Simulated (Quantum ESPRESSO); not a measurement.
# Band extrema and thermoelectric coefficients of SrCl2, part 4 of 5

Wanted: the gap, valleys, effective masses and constant-relaxation-time transport of SrCl2.

Quantum ESPRESSO 7.5; DFT LDA, scalar-relativistic, plane waves, GBRV ultrasoft pseudopotentials.

So far, gap on the ground-state mesh (eV): step 2 (a first look on a coarse mesh) 4.88; step 3 (relaxation) 5.10. The relaxed cell has a = 6.799 Å (conventional setting).

### 5. Band mesh and path

Transport needs the bands over the whole zone. They are solved at fixed density on 14×14×14 points, with empty bands.

nscf.in reads:

```
 &control
  verbosity = 'high'
    calculation='nscf',
    prefix='x',
    outdir='./tmp',
    pseudo_dir='./pseudo',
 /
 &system
  nbnd = 21
    ibrav=0,
    nat=3,
    ntyp=2,
    ecutwfc=40.0,
    ecutrho=240.0,
    occupations='fixed',
 /
 &electrons
  diago_full_acc = .true.
  diago_thr_init = 1.0d-9
    conv_thr=1.0d-12,
    mixing_beta=0.7,
    electron_maxstep=100,
 /
ATOMIC_SPECIES
 Sr     87.6200  Sr.upf
 Cl     35.4500  Cl.upf
CELL_PARAMETERS angstrom
     0.000000000    3.399473375    3.399473375
     3.399473375    0.000000000    3.399473375
     3.399473375    3.399473375    0.000000000
ATOMIC_POSITIONS crystal
 Sr     0.000000000   0.000000000   0.000000000
 Cl     0.250000000   0.250000000   0.250000000
 Cl     0.750000000   0.750000000   0.750000000
K_POINTS automatic
 14 14 14 0 0 0
```

On the command line:

```sh
> OMP_NUM_THREADS=1 mpirun -n 4 pw.x -nk 4 -in nscf.in > nscf.out
```

What it wrote:

```text
[banner, memory and clock lines left out]
Program PWSCF v.7.5

     Atomic positions and unit cell read from directory:
     ./tmp/x.save/

     Message from routine setup:
     using ibrav=0 with symmetry is DISCOURAGED, use correct ibrav instead

     G-vector sticks info

     bravais-lattice index     =            0
     lattice parameter (alat)  =       9.0850  a.u.
     unit-cell volume          =     530.2266 (a.u.)^3
     number of atoms/cell      =            3
     number of atomic types    =            2
     number of electrons       =        24.00
     number of Kohn-Sham states=           21
     kinetic-energy cutoff     =      40.0000  Ry
     charge density cutoff     =     240.0000  Ry
     Exchange-correlation=  SLA  PZ   NOGX NOGC
                           (   1   1   0   0   0   0   0)

     celldm(1)=   9.085012  celldm(2)=   0.000000  celldm(3)=   0.000000
     celldm(4)=   0.000000  celldm(5)=   0.000000  celldm(6)=   0.000000

     crystal axes: (cart. coord. in units of alat)
               a(1) = (   0.000000   0.707107   0.707107 )
               a(2) = (   0.707107   0.000000   0.707107 )
               a(3) = (   0.707107   0.707107   0.000000 )

     reciprocal axes: (cart. coord. in units 2 pi/alat)
               b(1) = ( -0.707107  0.707107  0.707107 )
               b(2) = (  0.707107 -0.707107  0.707107 )
               b(3) = (  0.707107  0.707107 -0.707107 )

     PseudoPot. # 1 for Sr read from file:
     ./pseudo/Sr.upf
     Pseudo is Ultrasoft + core correction, Zval = 10.0
     Using radial grid of  883 points,  6 beta functions with:
                l(1) =   0
                l(2) =   0
                l(3) =   1
                l(4) =   1
                l(5) =   2
                l(6) =   2
     Q(r) pseudized with  6 coefficients,  rinner =    1.400   1.400   1.400
                                                       1.400   1.400

     PseudoPot. # 2 for Cl read from file:
     ./pseudo/Cl.upf
     Pseudo is Ultrasoft + core correction, Zval =  7.0
     Using radial grid of  909 points,  6 beta functions with:
                l(1) =   0
                l(2) =   0
                l(3) =   1
                l(4) =   1
                l(5) =   2
                l(6) =   2
     Q(r) pseudized with  8 coefficients,  rinner =    1.300   1.300   1.300
                                                       1.300   1.300

     atomic species   valence    mass     pseudopotential
     Sr               10.00    87.62000     Sr( 1.00)
     Cl                7.00    35.45000     Cl( 1.00)

     48 Sym. Ops., with inversion, found

   Cartesian axes

     site n.     atom                  positions (alat units)
         1        Sr     tau(   1) = (   0.0000000   0.0000000   0.0000000  )
         2        Cl     tau(   2) = (   0.3535534   0.3535534   0.3535534  )
         3        Cl     tau(   3) = (   1.0606602   1.0606602   1.0606602  )

   Crystallographic axes

     site n.     atom                  positions (cryst. coord.)
         1        Sr     tau(   1) = (  0.0000000  0.0000000  0.0000000  )
         2        Cl     tau(   2) = (  0.2500000  0.2500000  0.2500000  )
         3        Cl     tau(   3) = (  0.7500000  0.7500000  0.7500000  )

     number of k points=   104
                       cart. coord. in units 2pi/alat
        k(    1) = (   0.0000000   0.0000000   0.0000000), wk =   0.0007289
        k(    2) = (   0.0505076   0.0505076  -0.0505076), wk =   0.0058309
        k(    3) = (   0.1010153   0.1010153  -0.1010153), wk =   0.0058309
        k(    4) = (   0.1515229   0.1515229  -0.1515229), wk =   0.0058309
        k(    5) = (   0.2020305   0.2020305  -0.2020305), wk =   0.0058309
        k(    6) = (   0.2525381   0.2525381  -0.2525381), wk =   0.0058309
        [...]

                       cryst. coord.
        k(    1) = (   0.0000000   0.0000000   0.0000000), wk =   0.0007289
        k(    2) = (   0.0000000   0.0000000   0.0714286), wk =   0.0058309
        k(    3) = (   0.0000000   0.0000000   0.1428571), wk =   0.0058309
        k(    4) = (  -0.0000000  -0.0000000   0.2142857), wk =   0.0058309
        k(    5) = (   0.0000000   0.0000000   0.2857143), wk =   0.0058309
        k(    6) = (   0.0000000   0.0000000   0.3571429), wk =   0.0058309
        [...]

     Dense  grid:    33319 G-vectors     FFT dimensions: (  45,  45,  45)

     Smooth grid:    18149 G-vectors     FFT dimensions: (  40,  40,  40)

     Dynamical RAM for                 wfc:       0.73 MB

     Dynamical RAM for     wfc (w. buffer):       0.73 MB

     Dynamical RAM for           str. fact:       1.02 MB

     Dynamical RAM for           local pot:       0.00 MB

     Dynamical RAM for          nlocal pot:       1.87 MB

     Dynamical RAM for                qrad:       2.49 MB

     Dynamical RAM for          rho,v,vnew:       3.61 MB

     Dynamical RAM for           G-vectors:       2.04 MB

     Dynamical RAM for          h,s,v(r/c):       0.08 MB

     Dynamical RAM for          <psi|beta>:       0.02 MB

     Dynamical RAM for                 psi:       1.45 MB

     Dynamical RAM for                hpsi:       1.45 MB

     Dynamical RAM for                spsi:       1.45 MB

     Dynamical RAM for      wfcinit/wfcrot:       1.46 MB

     Dynamical RAM for           addusdens:      24.27 MB

     Check: negative core charge=   -0.000003

     The potential is recalculated from file :
     ./tmp/x.save/charge-density

     negative rho (up, down):  9.375E-02 0.000E+00
     Starting wfcs are   21 randomized atomic wfcs

     Band Structure Calculation
     Davidson diagonalization with overlap

     Computing kpt #:     1  of    26 on this pool

     Computing kpt #:     2  of    26 on this pool

     Computing kpt #:     3  of    26 on this pool

     Computing kpt #:     4  of    26 on this pool

     Computing kpt #:     5  of    26 on this pool

     Computing kpt #:     6  of    26 on this pool

     Computing kpt #:     7  of    26 on this pool

     Computing kpt #:     8  of    26 on this pool

     Computing kpt #:     9  of    26 on this pool

     Computing kpt #:    10  of    26 on this pool

     Computing kpt #:    11  of    26 on this pool

     Computing kpt #:    12  of    26 on this pool

     Computing kpt #:    13  of    26 on this pool

     Computing kpt #:    14  of    26 on this pool

     Computing kpt #:    15  of    26 on this pool

     Computing kpt #:    16  of    26 on this pool

     Computing kpt #:    17  of    26 on this pool

     Computing kpt #:    18  of    26 on this pool

     Computing kpt #:    19  of    26 on this pool

     Computing kpt #:    20  of    26 on this pool

     Computing kpt #:    21  of    26 on this pool

     Computing kpt #:    22  of    26 on this pool

     Computing kpt #:    23  of    26 on this pool

     Computing kpt #:    24  of    26 on this pool

     Computing kpt #:    25  of    26 on this pool

     Computing kpt #:    26  of    26 on this pool

     ethr =  1.00E-09,  avg # of iterations = 38.0

     End of band structure calculation

          k = 0.0000 0.0000 0.0000 (  2229 PWs)   bands (ev):

   -28.7995 -10.8704 -10.8704 -10.8704  -9.8140  -8.7629   1.2240   1.2240
     1.2240   3.3165   3.3165   3.3165   8.8671   9.4710   9.4710  12.4495
    12.4495  12.4495  13.3798  13.3798  13.3798

          k = 0.0505 0.0505-0.0505 (  2241 PWs)   bands (ev):

   -28.7993 -10.9111 -10.8715 -10.8715  -9.7577  -8.7781   1.2463   1.2463
     1.2698   3.2390   3.2810   3.2810   9.0007   9.5247   9.5247  12.1445
    12.4392  12.4392  13.4279  13.4279  13.5832

          k = 0.1010 0.1010-0.1010 (  2247 PWs)   bands (ev):

   -28.7985 -11.0072 -10.8746 -10.8746  -9.6207  -8.8166   1.3110   1.3110
     1.3973   3.0349   3.1819   3.1819   9.3573   9.6684   9.6684  11.6739
    12.4101  12.4101  13.5815  13.5815  13.7658

          k = 0.1515 0.1515-0.1515 (  2253 PWs)   bands (ev):

   -28.7974 -11.1172 -10.8790 -10.8790  -9.4649  -8.8560   1.4121   1.4121
     1.5784   2.7664   3.0381   3.0381   9.8087   9.8551   9.8551  11.3876
    12.3784  12.3784  13.6681  13.8531  13.8531

     [... levels at further points cut ...]
          k =-0.7071 0.3030-0.0000 (  2256 PWs)   bands (ev):

   -28.7921 -11.2721 -11.1577 -10.9244  -8.9430  -8.8471   0.8243   1.1881
     2.1384   2.4940   3.3105   3.5803   9.5439  10.6011  10.8317  10.9694
    11.9268  13.3841  14.3303  14.3462  14.8850

     highest occupied, lowest unoccupied level (ev):     3.6928    8.7934

     XML data file, pseudopotentials, collected wavefunctions
```

The job ended after 34 s (4 MPI ranks of Arm Neoverse N1, shared host; peak memory 0.08 GiB).

Numbers from this step:

```yaml
gap_on_the_band_mesh: 5.101 eV
```

### 6. Bands along a path

The levels are followed along a path through the zone.

A path through the symmetry points, for the eye.

bands.in, as its differences from nscf.in of step 5:

```diff
@@ -2,3 +2,3 @@
   verbosity = 'high'
-    calculation='nscf',
+    calculation='bands',
     prefix='x',
@@ -34,3 +34,12 @@
  Cl     0.750000000   0.750000000   0.750000000
-K_POINTS automatic
- 14 14 14 0 0 0
+K_POINTS crystal
+ 50
+   0.000000000  0.000000000  0.000000000 1
+   0.062500000  0.000000000  0.062500000 1
+   0.125000000  0.000000000  0.125000000 1
+   0.187500000  0.000000000  0.187500000 1
+   0.250000000  0.000000000  0.250000000 1
+   0.312500000  0.000000000  0.312500000 1
+   0.375000000  0.000000000  0.375000000 1
+   0.437500000  0.000000000  0.437500000 1
+      [... 42 more points cut here ...]
```

On the command line:

```sh
> OMP_NUM_THREADS=1 mpirun -n 4 pw.x -nk 4 -in bands.in > bands.out
```

What it wrote:

```text
[banner, memory and clock lines left out]
Program PWSCF v.7.5

     Atomic positions and unit cell read from directory:
     ./tmp/x.save/

     Message from routine setup:
     using ibrav=0 with symmetry is DISCOURAGED, use correct ibrav instead

     G-vector sticks info

     bravais-lattice index     =            0
     lattice parameter (alat)  =       9.0850  a.u.
     unit-cell volume          =     530.2266 (a.u.)^3
     number of atoms/cell      =            3
     number of atomic types    =            2
     number of electrons       =        24.00
     number of Kohn-Sham states=           21
     kinetic-energy cutoff     =      40.0000  Ry
     charge density cutoff     =     240.0000  Ry
     Exchange-correlation=  SLA  PZ   NOGX NOGC
                           (   1   1   0   0   0   0   0)

     celldm(1)=   9.085012  celldm(2)=   0.000000  celldm(3)=   0.000000
     celldm(4)=   0.000000  celldm(5)=   0.000000  celldm(6)=   0.000000

     crystal axes: (cart. coord. in units of alat)
               a(1) = (   0.000000   0.707107   0.707107 )
               a(2) = (   0.707107   0.000000   0.707107 )
               a(3) = (   0.707107   0.707107   0.000000 )

     reciprocal axes: (cart. coord. in units 2 pi/alat)
               b(1) = ( -0.707107  0.707107  0.707107 )
               b(2) = (  0.707107 -0.707107  0.707107 )
               b(3) = (  0.707107  0.707107 -0.707107 )

     PseudoPot. # 1 for Sr read from file:
     ./pseudo/Sr.upf
     Pseudo is Ultrasoft + core correction, Zval = 10.0
     Using radial grid of  883 points,  6 beta functions with:
                l(1) =   0
                l(2) =   0
                l(3) =   1
                l(4) =   1
                l(5) =   2
                l(6) =   2
     Q(r) pseudized with  6 coefficients,  rinner =    1.400   1.400   1.400
                                                       1.400   1.400

     PseudoPot. # 2 for Cl read from file:
     ./pseudo/Cl.upf
     Pseudo is Ultrasoft + core correction, Zval =  7.0
     Using radial grid of  909 points,  6 beta functions with:
                l(1) =   0
                l(2) =   0
                l(3) =   1
                l(4) =   1
                l(5) =   2
                l(6) =   2
     Q(r) pseudized with  8 coefficients,  rinner =    1.300   1.300   1.300
                                                       1.300   1.300

     atomic species   valence    mass     pseudopotential
     Sr               10.00    87.62000     Sr( 1.00)
     Cl                7.00    35.45000     Cl( 1.00)

     48 Sym. Ops., with inversion, found

   Cartesian axes

     site n.     atom                  positions (alat units)
         1        Sr     tau(   1) = (   0.0000000   0.0000000   0.0000000  )
         2        Cl     tau(   2) = (   0.3535534   0.3535534   0.3535534  )
         3        Cl     tau(   3) = (   1.0606602   1.0606602   1.0606602  )

   Crystallographic axes

     site n.     atom                  positions (cryst. coord.)
         1        Sr     tau(   1) = (  0.0000000  0.0000000  0.0000000  )
         2        Cl     tau(   2) = (  0.2500000  0.2500000  0.2500000  )
         3        Cl     tau(   3) = (  0.7500000  0.7500000  0.7500000  )

     number of k points=    50
                       cart. coord. in units 2pi/alat
        k(    1) = (   0.0000000   0.0000000   0.0000000), wk =   0.0400000
        k(    2) = (   0.0000000   0.0883883   0.0000000), wk =   0.0400000
        k(    3) = (   0.0000000   0.1767767   0.0000000), wk =   0.0400000
        k(    4) = (  -0.0000000   0.2651650   0.0000000), wk =   0.0400000
        k(    5) = (   0.0000000   0.3535534   0.0000000), wk =   0.0400000
        k(    6) = (   0.0000000   0.4419417  -0.0000000), wk =   0.0400000
        [...]

                       cryst. coord.
        k(    1) = (   0.0000000   0.0000000   0.0000000), wk =   0.0400000
        k(    2) = (   0.0625000   0.0000000   0.0625000), wk =   0.0400000
        k(    3) = (   0.1250000   0.0000000   0.1250000), wk =   0.0400000
        k(    4) = (   0.1875000   0.0000000   0.1875000), wk =   0.0400000
        k(    5) = (   0.2500000   0.0000000   0.2500000), wk =   0.0400000
        k(    6) = (   0.3125000   0.0000000   0.3125000), wk =   0.0400000
        [...]

     Dense  grid:    33319 G-vectors     FFT dimensions: (  45,  45,  45)

     Smooth grid:    18149 G-vectors     FFT dimensions: (  40,  40,  40)

     Dynamical RAM for                 wfc:       0.73 MB

     Dynamical RAM for     wfc (w. buffer):       0.73 MB

     Dynamical RAM for           str. fact:       1.02 MB

     Dynamical RAM for           local pot:       0.00 MB

     Dynamical RAM for          nlocal pot:       1.87 MB

     Dynamical RAM for                qrad:       2.49 MB

     Dynamical RAM for          rho,v,vnew:       3.61 MB

     Dynamical RAM for           G-vectors:       2.04 MB

     Dynamical RAM for          h,s,v(r/c):       0.08 MB

     Dynamical RAM for          <psi|beta>:       0.02 MB

     Dynamical RAM for                 psi:       1.45 MB

     Dynamical RAM for                hpsi:       1.45 MB

     Dynamical RAM for                spsi:       1.45 MB

     Dynamical RAM for      wfcinit/wfcrot:       1.46 MB

     Dynamical RAM for           addusdens:      24.27 MB

     Check: negative core charge=   -0.000003

     The potential is recalculated from file :
     ./tmp/x.save/charge-density

     negative rho (up, down):  9.375E-02 0.000E+00
     Starting wfcs are   21 randomized atomic wfcs

     Band Structure Calculation
     Davidson diagonalization with overlap

     Computing kpt #:     1  of    13 on this pool

     Computing kpt #:     2  of    13 on this pool

     Computing kpt #:     3  of    13 on this pool

     Computing kpt #:     4  of    13 on this pool

     Computing kpt #:     5  of    13 on this pool

     Computing kpt #:     6  of    13 on this pool

     Computing kpt #:     7  of    13 on this pool

     Computing kpt #:     8  of    13 on this pool

     Computing kpt #:     9  of    13 on this pool

     Computing kpt #:    10  of    13 on this pool

     Computing kpt #:    11  of    13 on this pool

     Computing kpt #:    12  of    13 on this pool

     Computing kpt #:    13  of    13 on this pool

     ethr =  1.00E-09,  avg # of iterations = 35.6

     End of band structure calculation

          k = 0.0000 0.0000 0.0000 (  2229 PWs)   bands (ev):

   -28.7995 -10.8704 -10.8704 -10.8704  -9.8140  -8.7629   1.2240   1.2240
     1.2240   3.3165   3.3165   3.3165   8.8671   9.4710   9.4710  12.4495
    12.4495  12.4495  13.3798  13.3798  13.3798

          k = 0.0000 0.0884 0.0000 (  2245 PWs)   bands (ev):

   -28.7993 -10.9105 -10.8725 -10.8725  -9.7558  -8.7787   1.2333   1.2333
     1.2984   3.1592   3.3204   3.3204   8.9974   9.5115   9.5414  12.3140
    12.3140  12.3583  13.3288  13.5784  13.5784

          k = 0.0000 0.1768 0.0000 (  2249 PWs)   bands (ev):

   -28.7985 -11.0073 -10.8783 -10.8783  -9.6066  -8.8233   1.2613   1.2613
     1.5155   2.7539   3.3287   3.3287   9.2903   9.6325   9.7230  12.0764
    12.0764  12.2236  13.1650  14.0075  14.0075

          k =-0.0000 0.2652 0.0000 (  2253 PWs)   bands (ev):

   -28.7973 -11.1227 -10.8869 -10.8869  -9.4105  -8.8882   1.3077   1.3077
     1.8564   2.2289   3.3330   3.3330   9.5268   9.8311   9.9544  11.8753
    11.8753  12.3211  12.8647  14.5308  14.5308

     [... levels at further points cut ...]
          k = 0.0000 0.7071 0.0000 (  2272 PWs)   bands (ev):

   -28.7921 -11.4498 -10.9236 -10.9236  -9.1454  -8.7024   0.5086   1.5865
     1.5865   3.2162   3.2162   3.6928   8.7934  10.7221  11.2622  11.7724
    11.7724  12.3199  13.5187  13.8964  15.2619

     XML data file, pseudopotentials, collected wavefunctions
```

Elapsed: 18 s, on 4 MPI ranks; peak memory 0.09 GiB.

Electronic bands along the path, in eV, zero at the Fermi or highest occupied level of the dense run; v1 is the highest filled band, c1 the lowest empty one:

```tsv
point	v4	v3	v2	v1	c1	c2	c3	c4
Γ	-2.47	-0.38	-0.38	-0.38	5.17	5.78	5.78	8.76
halfway	-2.00	-1.40	-0.37	-0.37	5.77	6.41	6.65	8.06
X	-2.11	-0.48	-0.48	0.00	5.10	7.03	7.57	8.08
halfway	-2.06	-0.58	-0.51	-0.03	5.26	7.04	7.47	7.77
U	-1.94	-0.85	-0.61	-0.13	5.61	7.10	7.23	7.62
jump to K	-1.94	-0.85	-0.61	-0.13	5.61	7.10	7.23	7.62
halfway	-1.65	-1.53	-1.11	-0.33	6.08	6.46	6.56	8.12
Γ	-2.47	-0.38	-0.38	-0.38	5.17	5.78	5.78	8.76
halfway	-2.02	-1.06	-0.74	-0.74	6.25	6.25	6.31	7.69
L	-1.71	-1.52	-1.18	-1.18	6.51	6.51	7.51	7.59
halfway	-1.62	-1.30	-0.65	-0.61	6.02	6.75	7.42	7.72
W	-1.38	-1.38	-0.38	-0.12	5.92	6.83	7.20	7.20
halfway	-1.91	-0.77	-0.43	-0.05	5.42	7.06	7.32	7.57
X	-2.11	-0.48	-0.48	0.00	5.10	7.03	7.57	8.08
```

The path shows a direct gap of 5.10 eV (valence top at X, conduction bottom at X).

[end of part 4 of 5]

[Launcher and loader lines and one remark on files are left out of these logs.]

[Logs are printed without paths, hosts, clocks, repeated set-up lines and the standing remarks that a program may print on its own settings, such as how far it seeks lower states.]

[Hosts, paths, dates, database ids (printed as entryN), source tags and the programs' standing remarks are cut or masked in the printed files.]
